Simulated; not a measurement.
# AlN (P6_3mc): B_Al, q = −1, part 2 of 2

One charge state (−1) of a substitutional impurity in AlN (P6_3mc), run in a cell of 72 host atoms with 1 Al taken out and 1 B put in.

Plane-wave PAW DFT, r2SCAN and HSE06; relaxation and single points of a defect supercell at fixed charge in a uniform background.

So far: Set-up; Relaxation, r2SCAN.

## 3. Relaxing the atoms, HSE06

Level of this step: plane-wave PAW DFT, HSE06; relaxation of all atoms of a supercell at fixed charge in a uniform background; PAW set soft_1.

A change of functional changes the forces, most of all where a carrier localises, so the structure is relaxed again under HSE06.

qm1_M1.hrelax/input.yaml

```yaml
crystal:
  checkpoint: "../qm1_M1.relax.run"
  host: checkpoint
total_charge: -1
basis:
  ecutwfc: 420
  xc_grid: 2
hamiltonian:
  xc: hse06
  pseudopotentials: { kind: paw, paw: { folder: soft_1 } }
kpoints:
  mp_grid: { grid: [1, 1, 1], shift: [0.25, 0.25, 0.25] }
magnetization:
  spin_polarized: true
  initial_magnetization: 1
  spin_locking: { lock_magnetization: hard }
scf:
  occupations: { method: fixed }
  max_iter: 100
output:
  forces: true
  charged_corrections:
    epsilon: [4.49, 4.49, 4.72]
    static_epsilon: [8.15, 8.15, 9.65]
    defect_position: [0.444444, 0.555556, 0.499602]
relax:
  f_tol: 0.03
  max_steps: 40
  escape_saddle: false
checkpoint:
  write: "../qm1_M1.hrelax.run"
  compress: false
  write_wavefunctions: true
  write_every: 100000
```

Started as:

```bash
$ dft run input.yaml --threads 8 --pin off --max-ram 18841MiB --backend cpu --events-out ev --progress --plain --runs-dir out
```

Numbers of over 12 decimals in the logs are rounded to 6 here.

What it wrote:

```text
[...]
Warning: kpoints.mp_grid.shift: disabling space-group detection — at a shift other than 0 and half a step a hybrid functional's run that is held to the crystal's symmetry can end above its lowest state, and by default nothing tells of it, so the full k-mesh [...]
crystal.checkpoint: the structure is that of <dir>, a `relax` run, at its step 9: its result, under r2scan at a charge of -1 e; 72 atoms read, 0 with a starting moment; this deck's functional is hse06; no density is read with it (checkpoint.read); [...]
exact exchange: scf.exx.singularity resolves to wigner_seitz, which cuts the screened interaction at the faces of the exchange supercell's Wigner-Seitz cell, so that each pair interacts once, at the shortest of its separations (the periodic images that this [...]
[...]
davidson cushion auto → on  (no smearing: the cushion is to keep the highest requested band from converging to the state above it; pin scf.eigensolver.cushion to override)
Crystal: 72 atoms, lattice volume = 748.907 Å³
Basis set: ecut = 420 eV, 14685 PW (Γ), exchange–correlation on 128×128×144 points (8 copies of the dense FFT grid, shifted against one another)
Bands: 217, of which v1, the nominal top of the filled ones, is band 145 counted from 1 (144 counted from 0)
Symmetry: 1 space group operations
k-points: 1
[...]
Starting moments: Σ|m| = 1 μB on 72 of 72 sites
[...]
SCF iter  13: F=-32878.444071 eV  HF=-32878.444071 eV  |F-HF|=1.35e-8  |Δ(HF+E_count)|=   2.16e-7  Δρ=1.33e-6 (↑1.29e-6 ↓1.33e-6)  dr2=4.14e-8  dr2_m=7.84e-9  M=1.000 μB ∫|m|=1.061 μB  ethr=4.78e-11  ⟨swp⟩=5.0  Hψ=1444  notcnv=0
SCF 1 converged in 13 iterations: F = -32878.444071 eV  dr2 = 4.14e-8
[...]
Starting moments: Σ|m| = 1 μB on 72 of 72 sites; this step starts from the density that it was given
[...]
Exchange kernel: α = 0.2500, screened, ω = 0.2079 Å⁻¹, Wigner–Seitz truncation, v(0) = 858.6100 eV·Å³, q-mesh 1×1×1, nearest image of the exchange supercell L = 9.32 Å, pair-density grid 45×45×48, without the augmentation charges, whose exchange is taken in [...]
Frozen-core exchange: fock
[...]
SCF iter   6: F=-32894.622433 eV  HF=-32894.622444 eV  |F-HF|=1.17e-5  |Δ(HF+E_count)|=   4.71e-5  Δρ=2.66e-5 (↑2.66e-5 ↓2.24e-5)  dr2=1.55e-5  dr2_m=2.92e-7  M=1.000 μB ∫|m|=1.079 μB  ethr=4.61e-8  ⟨swp⟩=4.0  Hψ=1059  notcnv=0
SCF 2 stopped early in 6 iterations: F = -32894.622433 eV  dr2 = 1.55e-5
  Residual-converged pass: ⟨swp⟩=4.0  Hψ=1102  notcnv=0  max |occ|·‖R‖ = 5.9e-6 eV (tolerance 6.7e-6 eV)  dr2=1.48e-5  dr2_m=2.93e-7  dr2_onsite=8.67e-7  max |Δocc| = 0.0e0
hybrid outer 1: dexx = +1.088e-1 eV, tail = 6.96e-5 eV
SCF iter   1: F=—  HF=-32894.621858 eV  |F-HF|=—  |Δ(HF+E_count)|=         —  Δρ=1.40e-5 (↑1.22e-5 ↓1.40e-5)  dr2=5.21e-6  dr2_m=6.45e-8  M=1.000 μB ∫|m|=1.079 μB  β_m=0.30  ethr=1.20e-7  ⟨swp⟩=5.5  Hψ=986  notcnv=0
[...]
SCF iter   5: F=-32894.621858 eV  HF=-32894.621858 eV  |F-HF|=2.66e-9  |Δ(HF+E_count)|=   7.42e-8  Δρ=1.23e-6 (↑1.03e-6 ↓1.23e-6)  dr2=1.70e-8  dr2_m=3.27e-9  M=1.000 μB ∫|m|=1.079 μB  ethr=9.57e-11  ⟨swp⟩=6.0  Hψ=1385  notcnv=0  defer=3
SCF 3 converged in 5 iterations: F = -32894.621858 eV  dr2 = 1.70e-8
[...]
hybrid outer 2: dexx = +1.629e-6 eV, tail = 4.68e-8 eV, Δε = 1.16e-3 eV (about 3.43e-5 eV left of the loop's levels), ΔF = 3.52e-3 eV/Å (tail 2.70e-4)
this state was not tested for a lower state beside it, because the functional holds exact exchange (a hybrid, or Hartree-Fock), whose exchange loop this test does not read (fock_operator); [...]
relax step   1: F+E_penalty+E_count = -32894.62185804 eV  Δ(F+E_penalty+E_count) = +0.000e0 eV  max|allowed force component| = 1.276e-1 eV/Å  Δτ_max = 0.0000 Å  (24 SCF iters, accepted)
[...]
relax step   2: F+E_penalty+E_count = -32894.62367353 eV  Δ(F+E_penalty+E_count) = -1.815e-3 eV  max|allowed force component| = 7.033e-2 eV/Å  Δτ_max = 0.0045 Å  (7 SCF iters, dr2 threshold 1.02e-6 eV, accepted)
[...]
relax step   3: F+E_penalty+E_count = -32894.62428552 eV  Δ(F+E_penalty+E_count) = -6.120e-4 eV  max|allowed force component| = 1.393e-2 eV/Å  Δτ_max = 0.0037 Å  (9 SCF iters, accepted)
hybrid SCF converged: 2 outer / 9 inner (+0 warm-up), last move |dexx| = 1.78e-8 eV, tail = 7.39e-8 eV
Magnetization: 1.0000 μB (145.0000 up, 144.0000 down)
Absolute magnetization: 1.0824 μB (∫|ρ↑−ρ↓|, with the PAW one-centre terms)
[...]
Per-site moments (μB) at R_I (Å): [(0.00108844, 0.766672), (0.00182162, 0.781612), (-0.000391882, 0.778286), [... 69 left out ...]
Free energy (F): -32894.624286 eV
[...]
Internal energy: -32894.624286 eV  (E = F + TS)
E sigma→0 (E₀):  -32894.624286 eV
Fermi energy:    10.916835 (↑ 10.916835, ↓ 6.041443) eV
[...]
--- Forces (eV/Å), atoms counted from 1 ---
  atom   1  Al     0.00163762    -0.00084462     0.00334736
  atom   2  Al    -0.00381205     0.00793231    -0.00577497
  [... 8 atoms left out ...]
  atom  11  N     -0.00302244    -0.00256798     0.00010796
  [... 1 atom left out ...]
  atom  13  Al    -0.00123508    -0.00095709    -0.00455826
  [... 19 atoms left out ...]
  atom  33  Al     0.00007016    -0.00084592    -0.00314329
  atom  34  B      0.00521704     0.00580621    -0.01269531
  atom  35  N      0.00410547     0.00454712     0.00335411
  [... 1 atom left out ...]
  atom  37  Al     0.00005013    -0.00023986    -0.00166364
  [... 2 atoms left out ...]
  atom  40  N      0.00370599     0.00219494     0.00743362
  atom  41  Al    -0.00015523     0.00068465    -0.00443733
  [... 1 atom left out ...]
  atom  43  N      0.00467572    -0.00290897     0.00467736
  [... 1 atom left out ...]
  atom  45  Al    -0.00033951     0.00060394    -0.00065860
  [... 27 atoms left out ...]
  max |Σ_I F_I| component: 3.30e-4 eV/Å
[...]
--- Band table (eV) ---
[...]
guard bands above this table: 20 of the run's 217 bands. The solve was not asked for them (output.publish_guard_bands: true or output.eigenvalues: true publishes all)
--- Relaxed structure (3 steps of the walk, 3 accepted, 0 SCFs on fresh bases) ---
  F+E_penalty+E_count = -32894.62428552 eV   max|allowed force component| = 1.393e-2 eV/Å
  atoms:
    - { symbol: Al, position: [0.222941, 0.111372, 0.247869] }
    - { symbol: Al, position: [0.114469, 0.228449, 0.496508] }
    [... 8 atoms left out ...]
    - { symbol: N, position: [0.258371, 0.462306, 0.453298] }
    [... 1 atom left out ...]
    - { symbol: Al, position: [0.225218, 0.445949, 0.740713] }
    [... 19 atoms left out ...]
    - { symbol: Al, position: [0.552159, 0.447903, 0.253811] }
    - { symbol: B, position: [0.445787, 0.555645, 0.504570] }
    - { symbol: N, position: [0.543459, 0.457461, 0.447963] }
    [... 1 atom left out ...]
    - { symbol: Al, position: [0.554617, 0.446004, 0.744983] }
    [... 2 atoms left out ...]
    - { symbol: N, position: [0.447121, 0.556619, 0.671570] }
    - { symbol: Al, position: [0.551971, 0.770939, 0.253733] }
    [... 1 atom left out ...]
    - { symbol: N, position: [0.543575, 0.753352, 0.447796] }
    [... 1 atom left out ...]
    - { symbol: Al, position: [0.554616, 0.775307, 0.744761] }
    [... 27 atoms left out ...]
```

The job ended after 7.1 min (8 threads of Arm Neoverse V1, shared host; peak memory 3.3 GiB).

The steps of the relaxation:

```tsv
step	energy less that of the first step (eV)	largest force component (eV/Å)
1	0.0000	0.1276
2	-0.0018	0.0703
3	-0.0024	0.0139
```

The largest force component ends at 0.0139 eV/Å, within the tolerance of 0.03 eV/Å. The energy fell by 0.00 eV.

Neighbours of B34 at the end:

```tsv
atom	distance (Å)
N11	1.596
N40	1.663
N35	1.678
N43	1.693
Al13	2.949
Al37	2.973
Al45	2.977
Al58	3.030
Al33	3.036
Al66	3.039
Al41	3.042
Al26	3.053
Al42	3.060
Al2	3.070
Al10	3.077
Al9	3.084
```

## 4. Single point on the relaxed structure

This run also reports how far each state near the gap is spread, and the spin density at the nuclei.

qm1_M1.hyb/input.yaml

```yaml
crystal:
  checkpoint: "../qm1_M1.hrelax.run"
  host: checkpoint
total_charge: -1
basis:
  ecutwfc: 420
  xc_grid: 2
hamiltonian:
  xc: hse06
  pseudopotentials: { kind: paw, paw: { folder: soft_1 } }
kpoints:
  mp_grid: { grid: [1, 1, 1], shift: [0.25, 0.25, 0.25] }
magnetization:
  spin_polarized: true
  initial_magnetization: 1
  spin_locking: { lock_magnetization: hard }
scf:
  occupations: { method: fixed }
  max_iter: 100
output:
  forces: true
  charged_corrections:
    epsilon: [4.49, 4.49, 4.72]
    static_epsilon: [8.15, 8.15, 9.65]
    defect_position: [0.444444, 0.555556, 0.499602]
  eigenvalues: true
  eigenstates: { localisation: true }
  populations: true
  efg: {}
  write_density: true
  write_potential: true
  volumetric_format: npy
checkpoint:
  read: "../qm1_M1.hrelax.run"
  write: "../qm1_M1.hyb.run"
  compress: false
  write_wavefunctions: false
  write_every: 100000
```

What it wrote:

```text
[...]
Crystal: 72 atoms, lattice volume = 748.907 Å³
Basis set: ecut = 420 eV, 14685 PW (Γ), exchange–correlation on 128×128×144 points (8 copies of the dense FFT grid, shifted against one another)
Bands: 217, of which v1, the nominal top of the filled ones, is band 145 counted from 1 (144 counted from 0)
Symmetry: 1 space group operations
k-points: 1
[...]
Stability of the state it starts from, as read at its close in the collinear treatment: not read, because the functional holds exact exchange (a hybrid, or Hartree-Fock), whose exchange loop this test does not read (fock_operator); its run was given moments
[...]
Frozen-core exchange: fock
[...]
atom  45  Al V_zz =    +0.836166   η = 0.5396   by run symmetry: not_imposed
[...]
F Makov-Payne    = n/a  (the rows are of the electrons' constant alone; dft place-levels tells what screens the charge)
[...]
--- Band table (eV) ---
[...]
--- Löwdin populations: 72 sites ---
  site symbol       q [e]    m [muB]
     0     Al      1.9032     0.0081
     1     Al      1.9289     0.0300
  [... 8 atoms left out ...]
    10      N      5.8275     0.0650
  [... 1 atom left out ...]
    12     Al      1.8972     0.0003
  [... 19 atoms left out ...]
    32     Al      1.9098     0.0012
    33      B      2.6602     0.0287
    34      N      5.8577     0.0031
  [... 1 atom left out ...]
    36     Al      1.8961     0.0007
  [... 2 atoms left out ...]
    39      N      5.8704     0.0013
    40     Al      1.9113     0.0006
  [... 1 atom left out ...]
    42      N      5.8619     0.0042
  [... 1 atom left out ...]
    44     Al      1.8959     0.0010
  [... 27 atoms left out ...]
  spilling = 0.008542 (of n_electrons = 289.000000)
[key lines of the parts left out:]
Magnetization: 1.0000 μB (145.0000 up, 144.0000 down)
Free energy (F): -32894.624286 eV
Fermi energy:    10.916860 (↑ 10.916860, ↓ 6.041462) eV
```

Elapsed: 2.2 min, on 8 threads; peak memory 3 GiB.

Reading the cycles: dr2 is the Hartree energy of the density residual (eV), the measure of convergence; HF is the Harris–Foulkes estimate of the energy, which meets the free energy F at convergence.

From eigenstates.tsv, first k-point; energies on the run's zero. The participation number counts the atoms that a state is spread over, of 72; bands count from 0.

```tsv
spin	band	energy (eV)	occupation	participation	largest share on	share
down	138	5.638	1.00	38.0	N43	0.06
down	139	5.675	1.00	34.8	N11	0.07
down	140	5.815	1.00	40.8	N35	0.05
down	141	5.847	1.00	35.9	N11	0.08
down	142	5.901	1.00	34.8	N11	0.07
down	143	6.042	1.00	21.3	N11	0.16
down	144	12.578	0.00	45.3	Al9	0.05
down	145	12.754	0.00	67.0	Al70	0.02
down	146	12.844	0.00	62.0	N51	0.03
down	147	13.013	0.00	64.7	Al30	0.03
down	148	13.053	0.00	57.7	Al10	0.04
up	139	5.659	1.00	34.9	N11	0.07
up	140	5.804	1.00	41.4	N52	0.04
up	141	5.825	1.00	36.6	N11	0.07
up	142	5.882	1.00	34.7	N11	0.07
up	143	6.017	1.00	24.3	N11	0.13
up	144	10.917	1.00	13.5	Al9	0.17
up	145	12.710	0.00	65.0	Al26	0.03
up	146	12.752	0.00	68.1	Al10	0.02
up	147	12.905	0.00	47.8	Al10	0.06
up	148	13.008	0.00	63.8	Al46	0.03
up	149	13.088	0.00	67.3	Al66	0.03
```

Under HSE06 at one point at (¼, ¼, ¼), the highest filled state is spin up, spread over 14 of 72 atoms, and the lowest empty one, 1.66 eV above it, is spin down, spread over 45 of 72 atoms.

Löwdin populations of the atoms near the centre, and their excess over far atoms of the same element, which can also hold differences between inequivalent host sites (the log counts sites from 0):

```tsv
atom	distance from the centre (Å)	electrons	excess
B34	0.05	2.660	-
N11	1.57	5.827	-0.222
N35	1.67	5.858	-0.192
N43	1.68	5.862	-0.188
N40	1.71	5.870	-0.179
Al13	2.98	1.897	-0.009
Al33	3.00	1.910	0.004
Al41	3.00	1.911	0.005
```

The largest moments in the atoms' spheres: N11 0.05, N12 0.04, N59 0.04, N51 0.04, N4 0.03, Al9 0.02 μB.

Isotropic hyperfine couplings from the contact spin densities (Fermi contact term with core polarisation, no dipolar part), the largest:

```tsv
atom	isotope	distance from the centre (Å)	contact spin density (e/Å³)	A (MHz)
Al9	27Al	3.04	0.479	82.7
Al58	27Al	3.04	0.341	58.9
N11	14N	1.57	1.20	57.6
Al66	27Al	3.05	0.236	40.8
N59	14N	4.71	0.840	40.2
B34	11B	0.05	0.189	40.2
N12	14N	4.41	0.690	33.0
N4	14N	4.40	0.669	32.0
N51	14N	4.72	0.625	29.9
Al10	27Al	3.06	0.102	17.7
```

Spin density in the ac plane at fractional y = 0.556, through the centre, with atoms of Al and N and B within 0.45 Å of it.

Values in units of 1e-2 e/Å³, 13 rows by 16 columns, each cell a mean:
```
 0.0  0.0  0.0  0.0  0.0  0.0  0.0  0.0  0.0  0.0  0.0  0.0  0.0  0.0  0.0  0.0
 0.0  0.0  0.0  0.0  0.0  0.0  0.0  0.0  0.0  0.0  0.0  0.0  0.0  0.0  0.0  0.0
 0.0  0.0  0.0  0.0  0.0  0.0  0.0  0.0  0.1  0.0  0.0  0.0  0.0  0.0  0.0  0.0
 0.0  0.0  0.0  0.0  0.0  0.0  0.0  0.0  0.1  0.0  0.0  0.0  0.1  0.1  0.0  0.0
 0.0  0.0  0.0  0.0  0.0  0.0  0.2  0.1  0.0  0.0  0.0  0.0  0.3  0.1  0.0  0.0
 0.0  0.0  0.0  0.0  0.0  0.3  0.6  0.1  0.1  0.0  0.0  0.0  0.0  0.1  0.1  0.0
 0.0  0.0  0.0  0.0 -0.1  0.7  2.5  0.7  0.2  0.0  0.0  0.0  0.1  0.4  0.2  0.0
-0.1  0.7  0.8  0.0  0.2  0.0  0.3  0.2  0.0  0.0  0.0  0.0  0.2  0.2  0.0  0.1
 0.0  0.5  0.7  0.1  0.0  0.0  0.0  0.0  0.0  0.0  0.0  0.0  0.0  0.0  0.0  0.0
 0.2  1.7  1.4  0.1  0.0  0.0  0.0  0.0  0.0  0.0  0.0  0.0  0.0  0.0  0.0  0.0
 0.4  3.7  3.5  0.4  0.0  0.0  0.0  0.0  0.0  0.0  0.0  0.0 -0.1 -0.1  0.0  0.0
 0.0  0.2  0.1  0.0  0.0  0.0  0.0  0.0  0.0  0.0  0.0  0.0  0.0  0.0  0.0  0.0
 0.1  0.1  0.1  0.1  0.0  0.0  0.0  0.0  0.0  0.0  0.0  0.0  0.0  0.0  0.0  0.0
```
Columns run along a (9.3 Å), rows up along c (10.0 Å). Atoms in or near the plane, at fractional coordinates: Al at (0.11, 0.50), N at (0.12, 0.18), Al at (0.11, 0.00), N at (0.11, 0.69), B at (0.45, 0.50), N at (0.44, 0.19), Al at (0.44, 0.00), N at (0.45, 0.67), Al at (0.77, 0.50), N at (0.78, 0.19), Al at (0.78, 0.00), N at (0.78, 0.69).

Valence density in the ac plane at fractional y = 0.556, through the centre, with atoms of Al and N and B within 0.45 Å of it. It is the smooth field of the valence electrons, not physical close to the nuclei.

Ten even steps from '0' (0.1 e/Å³) to '9' (3.4 e/Å³), each cell a mean:
```
00000011100000011100000111
00000011100000011100000111
00000000000000000000000000
00000000000000000000000000
00000000000000000000000000
01221000001111000012321000
14785100013653100137972100
14996200026995100138983000
02563100014873100014641000
00111000001331000001110000
00000000001111000000000000
00000001111111110000000000
00000012221111111100000111
00000011111001111100000111
00000000000000000000000000
00000000000000000000000000
00000000000000000000000000
01221000012321000012321000
13785100025873100137972000
14996200027984100037973000
02563100013652000013531000
01121000001210000001110000
00000000000000000000000000
00000000000000000000000000
```
Columns run along a (9.3 Å), rows up along c (10.0 Å). Atoms in or near the plane, at fractional coordinates: Al at (0.11, 0.50), N at (0.12, 0.18), Al at (0.11, 0.00), N at (0.11, 0.69), B at (0.45, 0.50), N at (0.44, 0.19), Al at (0.44, 0.00), N at (0.45, 0.67), Al at (0.77, 0.50), N at (0.78, 0.19), Al at (0.78, 0.00), N at (0.78, 0.69).

Electrostatic potential energy in the ac plane at fractional y = 0.556, through the centre, with atoms of Al and N and B within 0.45 Å of it. With pseudopotentials it is smooth inside the atoms' cores, unlike the true potential.

Values in eV, 13 rows by 16 columns, each cell a mean:
```
  1   0  -1   1   9   4  -2   0  -1   8   8  -2   0  -3   6   9
  9   5   6   9  10  10   7   6   9  10  10   9   6   8  10  10
  7   9   9   7   3   5   9  10   8   3   4   9   9   9   5   2
  3 -22 -20   3  -1   3  -6 -17   1   0   1  -5 -28 -11   3   0
  7 -18 -15   7   8   9 -14 -29  -2   9   9   0 -20  -5   9   9
  5  -2  -2   4  10  10  -3 -13   4  11   8  -1  -1  -1   8  10
 -2   6   6  -2   8   6 -19 -32  -5   8   5  -2   9  -2   6   9
  6  -2  -2   6   9   9   7   3   8   9   9   2  -2   2   9  10
  8   9   9   8   7   9  11  11  10   7   7   9  10  10   9   7
  5  -1   0   5   0   5   1  -4   5  -2   0   4  -8   2   4  -1
  4 -30 -28   5   7   7 -22 -32  -2   6   6  -6 -34 -15   8   6
  8  -5  -3   9  11   9   0  -5   6  10  10   5  -5   2  10  10
 -1   2   1   0   9   3   0   5  -3   8   7  -4   6  -2   4   9
```
Columns run along a (9.3 Å; values clipped at the 3rd and 97th percentile), rows up along c (10.0 Å). Atoms in or near the plane, at fractional coordinates: Al at (0.11, 0.50), N at (0.12, 0.18), Al at (0.11, 0.00), N at (0.11, 0.69), B at (0.45, 0.50), N at (0.44, 0.19), Al at (0.44, 0.00), N at (0.45, 0.67), Al at (0.77, 0.50), N at (0.78, 0.19), Al at (0.78, 0.00), N at (0.78, 0.69).

## 5. Summary of results

```json
{"charge": "−1", "total moment": "1.00 μB, locked in the input", "energy gained in the first finished relaxation of this state as set up": "3.33 eV, from the randomly displaced start", "largest displacement from the ideal sites (HSE06)": "0.32 Å, counted against the far atoms", "neighbours of B34 (HSE06)": "N 1.60, N 1.66, N 1.68, N 1.69, Al 2.95, Al 2.97, Al 2.98, Al 3.03 Å", "move of B34 off its site": "0.06 Å", "highest filled state at the first k-point": "spin up, spread over 14 of 72 atoms", "lowest empty state at the first k-point": "1.66 eV above it, spin down, spread over 45 of 72 atoms", "largest moment in an atom's sphere": "0.05 μB on N11, 1.6 Å from the centre"}
```

In words: At charge −1 the cell relaxes by 3.33 eV from its start (a figure that depends in part on that start) in its first finished relaxation; after the last one (HSE06) atoms stand up to 0.32 Å from the ideal sites; at the first k-point the highest filled state is spread over 14 of 72 atoms and the lowest empty one lies 1.66 eV above it. The energy fell by 3.334 eV from the randomly displaced start; against the sites as typed, N11 ends farthest off, by 0.32 Å, once the mean shift is taken out. Under HSE06, first to last step the energy falls by 0.002 eV; the largest move, 0.007 Å, is that of N35. Under HSE06 the spin or a carrier reads as spread out; as far as it is, those hyperfine couplings shrink as the cell grows and aren't those of a centre alone. Limits: one k-point off the zone centre stands for the whole zone.

[Logs are printed without paths, hosts, clocks, repeated set-up lines and the standing remarks that a program may print on its own settings, such as how far it seeks lower states.]

[Hosts, paths, dates, database ids (printed as entryN), source tags and the programs' standing remarks are cut or masked in the printed files.]

[A defect's name tells the site on which it was built; relaxed atoms can leave that site.]

[For some hosts the program warned that the k-mesh of the response run may be too coarse for force constants and the static dielectric constant; such warnings are not shown here.]
